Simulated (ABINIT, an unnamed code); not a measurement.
# Sr2TaGaO6 (I4/m): G0W0 with ABINIT, start to end

Aim: the G0W0 gap of Sr2TaGaO6 (I4/m) on LDA, step by step.

Main program and level: ABINIT 10.8.3; LDA and many-body steps on it, plane waves.

### Step 1. Set-up

It takes space group I4/m (No. 87, tetragonal). Conventional cell: a = 5.575 Å, b = 5.575 Å, c = 7.895 Å, α = 90.00°, β = 90.00°, γ = 90.00°. Nearest to Sr lie 12 O at 2.70 to 2.89 Å. Nearest to Ta lie 6 O at 1.97 to 1.98 Å. Nearest to Ga lie 6 O at 1.97 to 1.98 Å. Nearest to O lie 1 Ga at 1.97 Å and 1 Ta at 1.97 Å and 4 Sr at 2.79 Å. Nearest to O lie 1 Ga at 1.98 Å and 1 Ta at 1.98 Å and 4 Sr at 2.70 to 2.89 Å. Farther neighbours and most contacts between anions are not listed.

The cell and positions come from the Crystallography Open Database and are kept as given unless a step says otherwise. Spin-orbit coupling is left out unless a step names it.

### Step 2. Ground state

This step: ABINIT 10.8.3; DFT, LDA, plane waves, norm-conserving pseudopotentials.

The ground-state density comes first.

run.abi reads:

```
acell 3*1.0 Angstrom
rprim 
  -2.787695000000 2.787695000000 3.947450000000
  2.787695000000 -2.787695000000 3.947450000000
  2.787695000000 2.787695000000 -3.947450000000
ntypat 4
znucl 38 73 31 8
natom 10
typat 1 1 2 3 4 4 4 4 4 4
xred 
  0.750000000000 0.250000000000 0.500000000000
  0.250000000000 0.750000000000 0.500000000000
  0.500000000000 0.500000000000 0.000000000000
  0.000000000000 0.000000000000 0.000000000000
  0.249900000000 0.249900000000 0.000000000000
  0.750100000000 0.750100000000 0.000000000000
  0.232700000000 0.267100000000 0.499800000000
  0.267100000000 0.767300000000 0.034400000000
  0.767300000000 0.732900000000 0.500200000000
  0.732900000000 0.232700000000 0.965600000000
pp_dirpath "pseudos"
pseudos "Sr.upf, Ta.upf, Ga.upf, O.upf"
ecut 62
ngkpt 4 4 4
nshiftk 1
shiftk 0 0 0
kptopt 1
chksymbreak 0
nband 61
occopt 1
tolvrs 1e-08
nstep 60
prtwf 0
optforces 0
optstress 0
indata_prefix "in"
outdata_prefix "out"
tmpdata_prefix "tmp"
```

Command:

```bash
$ OMP_NUM_THREADS=1 mpirun -n 14 abinit run.abi > log
```

Numbers of over 12 decimals in the logs are rounded to 6 here.

What it wrote:

```text
.Version 10.8.3 of ABINIT. v10.8.2 released Aug 2026.

 Symmetries : space group I4/m (# 87); Bravais tI (body-center tetrag.)
================================================================================
 Values of the parameters that define the memory need of the present run
     intxc =       0    ionmov =       0      iscf =       7    lmnmax =       8
     lnmax =       8     mgfft =      80  mpssoang =       4    mqgrid =    3051
     natom =      10  nloc_mem =       1    nspden =       1   nspinor =       1
    nsppol =       1      nsym =       8    n1xccc =    2501    ntypat =       4
    occopt =       1   xclevel =       1
-    mband =          61        mffmem =           1         mkmem =           1
       mpw =       19372          nfft =      512000          nkpt =          14
================================================================================
  Rough estimation (10% accuracy) of disk space for files :
================================================================================

--------------------------------------------------------------------------------
------------- Echo of variables that govern the present computation ------------
--------------------------------------------------------------------------------
 -outvars: echo values of preprocessed input variables --------
            acell      1.8897261259E+00  1.8897261259E+00  1.8897261259E+00 Bohr

      chksymbreak           0
             ecut      6.20000000E+01 Hartree
-          fftalg         312

              ixc       -1012
              kpt      0.00000000E+00  0.00000000E+00  0.00000000E+00
                       2.50000000E-01  0.00000000E+00  0.00000000E+00
                       5.00000000E-01  0.00000000E+00  0.00000000E+00
                       2.50000000E-01  2.50000000E-01  0.00000000E+00
                       5.00000000E-01  2.50000000E-01  0.00000000E+00
                      -2.50000000E-01  2.50000000E-01  0.00000000E+00
                       2.50000000E-01  5.00000000E-01  0.00000000E+00
                       5.00000000E-01  5.00000000E-01  0.00000000E+00
                       2.50000000E-01  2.50000000E-01  2.50000000E-01
                      -2.50000000E-01  2.50000000E-01  2.50000000E-01
                       5.00000000E-01  5.00000000E-01  2.50000000E-01
[...]
kptrlatt        4    0    0      0    4    0      0    0    4
          kptrlen      4.21438406E+01
P           mkmem           1
            natom          10
            nband          61
            ngfft          80      80      80
             nkpt          14
            nstep          60
             nsym           8
           ntypat           4
              occ      2.000000  2.000000  2.000000  2.000000  2.000000  2.000000
                       2.000000  2.000000  2.000000  2.000000  2.000000  2.000000
                       2.000000  2.000000  2.000000  2.000000  2.000000  2.000000
                       2.000000  2.000000  2.000000  2.000000  2.000000  2.000000
                       2.000000  2.000000  2.000000  2.000000  2.000000  2.000000
                       2.000000  2.000000  2.000000  2.000000  2.000000  2.000000
                       2.000000  2.000000  2.000000  2.000000  2.000000  2.000000
                       2.000000  2.000000  2.000000  2.000000  2.000000  2.000000
                       2.000000  2.000000  2.000000  2.000000  0.000000  0.000000
                       0.000000  0.000000  0.000000  0.000000  0.000000  0.000000
                       0.000000
        optforces           0
        optstress           0
            prtwf           0
            rprim     -2.7876950000E+00  2.7876950000E+00  3.9474500000E+00
[...]
spgroup          87

           tolvrs      1.00000000E-08

             xred      7.5000000000E-01  2.5000000000E-01  5.0000000000E-01
[...]
znucl       38.00000   73.00000   31.00000    8.00000

================================================================================

 chkinp: Checking input parameters for consistency.

================================================================================
== DATASET  1 ==================================================================
-   mpi_nproc: 14, omp_nthreads: 1 (-1 if OMP is not activated)

--- !DatasetInfo
iteration_state: {dtset: 1, }
dimensions: {natom: 10, nkpt: 14, mband: 61, nsppol: 1, nspinor: 1, nspden: 1, mpw: 19372, }
cutoff_energies: {ecut:  62.0, pawecutdg:  -1.0, }
electrons: {nelect:   1.04000000E+02, charge:   0.00000000E+00, occopt:   1.00000000E+00, tsmear:   1.00000000E-02, }

 Real(R)+Recip(G) space primitive vectors, cartesian coordinates (Bohr,Bohr^-1):
 R(1)= -5.2679801  5.2679801  7.4595994  G(1)=  0.0000000  0.0949130  0.0670277
 R(2)=  5.2679801 -5.2679801  7.4595994  G(2)=  0.0949130  0.0000000  0.0670277
 R(3)=  5.2679801  5.2679801 -7.4595994  G(3)=  0.0949130  0.0949130  0.0000000
 Unit cell volume ucvol=  8.2806369E+02 bohr^3
 Angles (23,13,12)=  1.20042388E+02  1.20042388E+02  8.99265972E+01 degrees

 getcut: wavevector=  0.0000  0.0000  0.0000  ngfft=  80  80  80
         ecut(hartree)=     62.000   => boxcut(ratio)=   2.14080

--- Pseudopotential description ------------------------------------------------
- Sr Generated using ONCVPSP code by D. R. Hamann
[...]
--------------------------------------------------------------------------------

_setup2: Arith. and geom. avg. npw (full set) are   19312.453   19312.437

================================================================================

--- !BeginCycle
iteration_state: {dtset: 1, }
solver: {iscf: 7, nstep: 60, nline: 4, wfoptalg: 0, }
tolerances: {tolvrs: 1.00E-08, }

     iter   Etot(hartree)      deltaE(h)  residm     vres2
 ETOT  1  -665.14165562273    -6.651E+02 4.214E-01 7.570E+05
 ETOT  2  -466.85785070331     1.983E+02 6.093E-01 4.899E+06
 ETOT  3  -705.19978065309    -2.383E+02 1.541E+00 4.947E+05
 ETOT  4  -734.50440515331    -2.930E+01 2.425E-01 1.058E+05
 ETOT  5  -736.53992520330    -2.036E+00 3.577E-02 7.249E+04
 ETOT  6  -736.68337578873    -1.435E-01 1.140E-02 6.962E+04
 ETOT  7  -737.85120369857    -1.168E+00 1.396E-02 4.857E+04
 ETOT  8  -739.66965313030    -1.818E+00 1.010E-02 1.530E+04
 ETOT  9  -739.82508664891    -1.554E-01 8.428E-03 1.260E+04
 ETOT 10  -740.50058061200    -6.755E-01 5.555E-02 5.139E+02
[...]
ETOT 17  -740.52650118181    -7.026E-07 1.379E-02 1.566E-04
 ETOT 18  -740.52650119065    -8.842E-09 7.123E-03 1.997E-06
 ETOT 19  -740.52650119072    -6.742E-11 1.397E-02 1.751E-07
 ETOT 20  -740.52650119074    -2.046E-11 4.030E-03 3.249E-08
 ETOT 21  -740.52650119070     3.888E-11 1.613E-03 1.985E-09

 At SCF step   21       vres2   =  1.98E-09 < tolvrs=  1.00E-08 =>converged.

--- !ResultsGS
iteration_state: {dtset: 1, }
comment   : Summary of ground state results
lattice_vectors:
- [ -5.2679801,   5.2679801,   7.4595994, ]
- [  5.2679801,  -5.2679801,   7.4595994, ]
- [  5.2679801,   5.2679801,  -7.4595994, ]
lattice_lengths: [  10.54272,   10.54272,   10.54272, ]
lattice_angles: [120.042, 120.042,  89.927, ] # degrees, (23, 13, 12)
lattice_volume:   8.2806369E+02
convergence: {deltae:  3.888E-11, res2:  1.985E-09, residm:  1.613E-03, diffor:  0.000E+00, }
etotal    :  -7.40526501E+02
entropy   :   0.00000000E+00
fermie    :   2.38126594E-01
cartesian_stress_tensor: null
pressure_GPa: null
xred      :
- [  7.5000E-01,   2.5000E-01,   5.0000E-01, Sr]
- [  2.5000E-01,   7.5000E-01,   5.0000E-01, Sr]
- [  5.0000E-01,   5.0000E-01,   1.4823E-17, Ta]
- [  0.0000E+00,   0.0000E+00,   0.0000E+00, Ga]
- [  2.4990E-01,   2.4990E-01,   7.4083E-18,  O]
- [  7.5010E-01,   7.5010E-01,   2.2237E-17,  O]
- [  2.3270E-01,   2.6710E-01,   4.9980E-01,  O]
- [  2.6710E-01,   7.6730E-01,   3.4400E-02,  O]
- [  7.6730E-01,   7.3290E-01,   5.0020E-01,  O]
- [  7.3290E-01,   2.3270E-01,   9.6560E-01,  O]
cartesian_forces: null
force_length_stats: {min: null, max: null, mean: null, }

 Integrated electronic density in atomic spheres:
 ------------------------------------------------
 Atom  Sphere_radius  Integrated_density
[...]
================================================================================

 ----iterations are completed or convergence reached----

 Mean square residual over all n,k,spin=   52.694E-07; max=  16.130E-04
 reduced coordinates (array xred) for   10 atoms
[...]
0.750100000000      0.750100000000      0.000000000000
       0.232700000000      0.267100000000      0.499800000000
       0.267100000000      0.767300000000      0.034400000000
       0.767300000000      0.732900000000      0.500200000000
       0.732900000000      0.232700000000      0.965600000000
 rms dE/dt=  0.0000E+00; max dE/dt=  0.0000E+00; dE/dt below (all hartree)
    1       0.000000000000      0.000000000000      0.000000000000
    2       0.000000000000      0.000000000000      0.000000000000
    3       0.000000000000      0.000000000000      0.000000000000
    4       0.000000000000      0.000000000000      0.000000000000
    5       0.000000000000      0.000000000000      0.000000000000
    6       0.000000000000      0.000000000000      0.000000000000
    7       0.000000000000      0.000000000000      0.000000000000
    8       0.000000000000      0.000000000000      0.000000000000
    9       0.000000000000      0.000000000000      0.000000000000
   10       0.000000000000      0.000000000000      0.000000000000

 cartesian coordinates (angstrom) at end:
[...]
6      0.000000     0.000000     5.921964
    7      1.489187     1.297393     0.000000
    8      1.490302    -1.298508     3.947450
    9      1.298508     1.490302     3.947450
   10      1.297393     4.086203    -0.000000
 length scales=  1.889726125908  1.889726125908  1.889726125908 bohr
              =  1.000000000000  1.000000000000  1.000000000000 angstroms
 prteigrs : about to open file out_EIG
 Fermi (or HOMO) energy (hartree) =   0.23813   Average Vxc (hartree)=  -0.44642
 Eigenvalues (hartree) for nkpt=  14  k points:
 kpt#   1, nband= 61, wtk=  0.01563, kpt=  0.0000  0.0000  0.0000 (reduced coord)
  -4.92659   -3.13430   -3.13430   -3.13429   -2.22927   -1.00444   -1.00424   -1.00424
  -0.95568   -0.95358   -0.45567   -0.45494   -0.45491   -0.45491   -0.45393   -0.45393
  -0.45393   -0.40518   -0.36589   -0.36428   -0.34283   -0.34283   -0.34254   -0.30546
  -0.30546   -0.30275   -0.29514   -0.29444   -0.29444   -0.22704   -0.22704   -0.22704
  -0.22022   -0.21993   -0.02079    0.10673    0.10673    0.10679    0.10940    0.10952
   0.10952    0.12435    0.12451    0.19642    0.19698    0.19698    0.21694    0.21724
   0.21724    0.23509    0.23813    0.23813    0.38440    0.38440    0.38547    0.42553
   0.43209    0.43902    0.48261    0.48317    0.48317
 prteigrs : prtvol=0 or 1, do not print more k-points.

--- !EnergyTerms
iteration_state     : {dtset: 1, }
comment             : Components of total free energy in Hartree
kinetic             :  4.14055942140697E+02
hartree             :  2.80521994972849E+02
xc                  : -1.19031011125549E+02
Ewald energy        : -4.08768140984432E+02
psp_core            :  1.64465204011437E+01
local_psp           : -7.40543580826529E+02
non_local_psp       : -1.83208225768879E+02
total_energy        : -7.40526501190699E+02
total_energy_eV     : -2.01507526492850E+04
band_energy         : -5.41388378989887E+01

== END DATASET(S) ==============================================================
================================================================================

 -outvars: echo values of variables after computation  --------
           etotal     -7.4052650119E+02
            nband          61
             nkpt          14
          spgroup          87
 [... the other variables as echoed above ...]

 Calculation completed.
```

The job ended after 2.3 min (14 MPI ranks of Arm Neoverse V2, shared host; peak memory 2.9 GiB).

Numbers from this step:

```
total energy               : -20150.7526 eV
gap                        : 3.980 eV
k of the valence top       : 0, 0, 0
k of the conduction bottom : 0, 0, 0
least direct gap           : 3.980 eV
```

The gap is direct, at Γ.

### Step 3. Empty states on the mesh, 2×2×2 mesh, 275 bands

The sums over transitions need many empty states on a uniform mesh; this step solves for them.

run.abi: that of step 2 with these lines changed.

```diff
@@ -23,3 +23,3 @@
 ecut 62
-ngkpt 4 4 4
+ngkpt 2 2 2
 nshiftk 1
@@ -28,9 +28,10 @@
 chksymbreak 0
-nband 61
-occopt 1
-tolvrs 1e-08
+iscf -2
+irdden 1
+istwfk *1
+nband 275
+nbdbuf 24
+tolwfr 1e-09
 nstep 60
-prtwf 0
-optforces 0
-optstress 0
+prtvol 0
 indata_prefix "in"
```

Command:

```bash
$ OMP_NUM_THREADS=4 mpirun -n 4 abinit run.abi > log
```

What it wrote:

```text
.Version 10.8.3 of ABINIT. v10.8.2 released Aug 2026.

 Symmetries : space group I4/m (# 87); Bravais tI (body-center tetrag.)
[... echo of the input left out ...]
== DATASET  1 ==================================================================
-   mpi_nproc: 4, omp_nthreads: 4 (-1 if OMP is not activated)

--- !DatasetInfo
iteration_state: {dtset: 1, }
dimensions: {natom: 10, nkpt: 4, mband: 275, nsppol: 1, nspinor: 1, nspden: 1, mpw: 19339, }
cutoff_energies: {ecut:  62.0, pawecutdg:  -1.0, }
electrons: {nelect:   1.04000000E+02, charge:   0.00000000E+00, occopt:   1.00000000E+00, tsmear:   1.00000000E-02, }

 Real(R)+Recip(G) space primitive vectors, cartesian coordinates (Bohr,Bohr^-1):
 R(1)= -5.2679801  5.2679801  7.4595994  G(1)=  0.0000000  0.0949130  0.0670277
 R(2)=  5.2679801 -5.2679801  7.4595994  G(2)=  0.0949130  0.0000000  0.0670277
 R(3)=  5.2679801  5.2679801 -7.4595994  G(3)=  0.0949130  0.0949130  0.0000000
 Unit cell volume ucvol=  8.2806369E+02 bohr^3
 Angles (23,13,12)=  1.20042388E+02  1.20042388E+02  8.99265972E+01 degrees

 getcut: wavevector=  0.0000  0.0000  0.0000  ngfft=  80  80  80
         ecut(hartree)=     62.000   => boxcut(ratio)=   2.14080

--- Pseudopotential description ------------------------------------------------
- Sr Generated using ONCVPSP code by D. R. Hamann
- 38.00000  10.00000  180309                  znucl, zion, pspdat
12 -1012 2 -1 1812                            pspcod,pspxc,lmax,lloc,mmax
     nproj     2     2     2     0
  pspatm : epsatm=   12.22067766
         --- l  ekb(1:nproj) -->
             0   10.067142    1.054393
             1    7.520551    1.675795
             2    4.085003    0.971115
 pspatm: atomic psp has been read  and splines computed

- Ta Generated using ONCVPSP code by D. R. Hamann
- 73.00000  27.00000  180309                  znucl, zion, pspdat
12 -1012 3 -1 1432                            pspcod,pspxc,lmax,lloc,mmax
     nproj     2     2     2     2
  pspatm : epsatm=   47.13858445
         --- l  ekb(1:nproj) -->
[...]
pspatm: atomic psp has been read  and splines computed

- Ga Generated using ONCVPSP code by D. R. Hamann
- 31.00000  21.00000  180309                  znucl, zion, pspdat
12 -1012 2 -1 1858                            pspcod,pspxc,lmax,lloc,mmax
     nproj     2     2     2     0
  pspatm : epsatm=   21.89818218
         --- l  ekb(1:nproj) -->
[...]
pspatm: atomic psp has been read  and splines computed

- O Generated using ONCVPSP code by D. R. Hamann
-  8.00000   6.00000  201201                  znucl, zion, pspdat
12 -1012 2 -1 926                             pspcod,pspxc,lmax,lloc,mmax
     nproj     2     2     1     0
  pspatm : epsatm=    6.24525921
         --- l  ekb(1:nproj) -->
[...]
2   -1.033686
 pspatm: atomic psp has been read  and splines computed

[...]
-4.9266E+00 -3.1343E+00 -3.1343E+00 -3.1343E+00 -2.2293E+00 -1.0044E+00
 -1.0042E+00 -1.0042E+00 -9.5568E-01 -9.5358E-01 -4.5567E-01 -4.5494E-01
 -4.5491E-01 -4.5491E-01 -4.5393E-01 -4.5393E-01 -4.5393E-01 -4.0518E-01
[...]
2.9210E+00  2.9371E+00  2.9405E+00  2.9574E+00  2.9596E+00  2.9639E+00
  2.9639E+00  2.9669E+00  2.9731E+00  3.0220E+00  3.0329E+00  3.0396E+00
  3.0414E+00  3.0479E+00  3.0626E+00  3.0635E+00  3.0658E+00
 prteigrs : prtvol=0 or 1, do not print more k-points.

--- !ResultsGS
iteration_state: {dtset: 1, }
comment   : Summary of ground state results
lattice_vectors:
- [ -5.2679801,   5.2679801,   7.4595994, ]
- [  5.2679801,  -5.2679801,   7.4595994, ]
- [  5.2679801,   5.2679801,  -7.4595994, ]
lattice_lengths: [  10.54272,   10.54272,   10.54272, ]
lattice_angles: [120.042, 120.042,  89.927, ] # degrees, (23, 13, 12)
lattice_volume:   8.2806369E+02
convergence: {deltae:  0.000E+00, res2:  0.000E+00, residm:  9.884E-10, diffor:  0.000E+00, }
etotal    :  -7.40526501E+02
entropy   :   0.00000000E+00
fermie    :   2.38126594E-01
cartesian_stress_tensor: null
pressure_GPa: null
xred      :
- [  7.5000E-01,   2.5000E-01,   5.0000E-01, Sr]
- [  2.5000E-01,   7.5000E-01,   5.0000E-01, Sr]
- [  5.0000E-01,   5.0000E-01,   1.4823E-17, Ta]
- [  0.0000E+00,   0.0000E+00,   0.0000E+00, Ga]
- [  2.4990E-01,   2.4990E-01,   7.4083E-18,  O]
- [  7.5010E-01,   7.5010E-01,   2.2237E-17,  O]
- [  2.3270E-01,   2.6710E-01,   4.9980E-01,  O]
- [  2.6710E-01,   7.6730E-01,   3.4400E-02,  O]
- [  7.6730E-01,   7.3290E-01,   5.0020E-01,  O]
- [  7.3290E-01,   2.3270E-01,   9.6560E-01,  O]
cartesian_forces: null
force_length_stats: {min: null, max: null, mean: null, }

 Integrated electronic density in atomic spheres:
 ------------------------------------------------
 Atom  Sphere_radius  Integrated_density
[...]
================================================================================

 ----iterations are completed or convergence reached----

 Mean square residual over all n,k,spin=   44.795E-11; max=  98.839E-11
 reduced coordinates (array xred) for   10 atoms
[...]
0.732900000000      0.232700000000      0.965600000000

 cartesian coordinates (angstrom) at end:
    1      0.000000     2.787695     1.973725
    2      2.787695    -0.000000     1.973725
    3      0.000000    -0.000000     3.947450
[...]
9      1.298508     1.490302     3.947450
   10      1.297393     4.086203    -0.000000
 length scales=  1.889726125908  1.889726125908  1.889726125908 bohr
              =  1.000000000000  1.000000000000  1.000000000000 angstroms
 prteigrs : about to open file out_EIG
 Eigenvalues (hartree) for nkpt=   4  k points:
 kpt#   1, nband=275, wtk=  0.12500, kpt=  0.0000  0.0000  0.0000 (reduced coord)
[...]
2.91637    2.92102    2.92102    2.93710    2.94046    2.95740    2.95962    2.96388
   2.96388    2.96691    2.97313    3.02203    3.03291    3.03963    3.04140    3.04791
   3.06260    3.06350    3.06577
 prteigrs : prtvol=0 or 1, do not print more k-points.

== END DATASET(S) ==============================================================
================================================================================

 -outvars: echo values of variables after computation  --------
            nband         275
             nkpt           4
          spgroup          87
 [... the other variables as echoed above ...]

 Calculation completed.
```

Wall time 2.3 min (4 MPI ranks); peak memory 0.89 GiB; 19 min of CPU time.

This step gave:

- gap: 3.980 eV
- k of the valence top: 0, 0, 0
- k of the conduction bottom: 0, 0, 0
- least direct gap: 3.980 eV
- k points computed: 4
- lowest point of the top converged band, above the valence top: 71.0517 eV

On this mesh the gap is 3.980 eV.

(Continued in part 2 of 2.)

[Paths, hosts, dates, memory and timing lines, banners, echoed tables and standing remarks are left out of the program output.]

[Logs are printed without paths, hosts, clocks, repeated set-up lines and the standing remarks that a program may print on its own settings, such as how far it seeks lower states.]

[Runs of the session that timed out or met a known fault of the program may be left out.]

[Hosts, paths, dates, database ids (printed as entryN), source tags and the programs' standing remarks are cut or masked in the printed files.]

[G0W0 gaps are taken among the corrected bands and points alone; a level outside them can change the order at an edge.]

[Where the unnamed code stands beside ABINIT at settings called matched, ABINIT's density can come from a denser mesh and the files from another edition; pairs whose starting gaps differed by over 0.03 eV were left out, so agreement reads better than it is.]
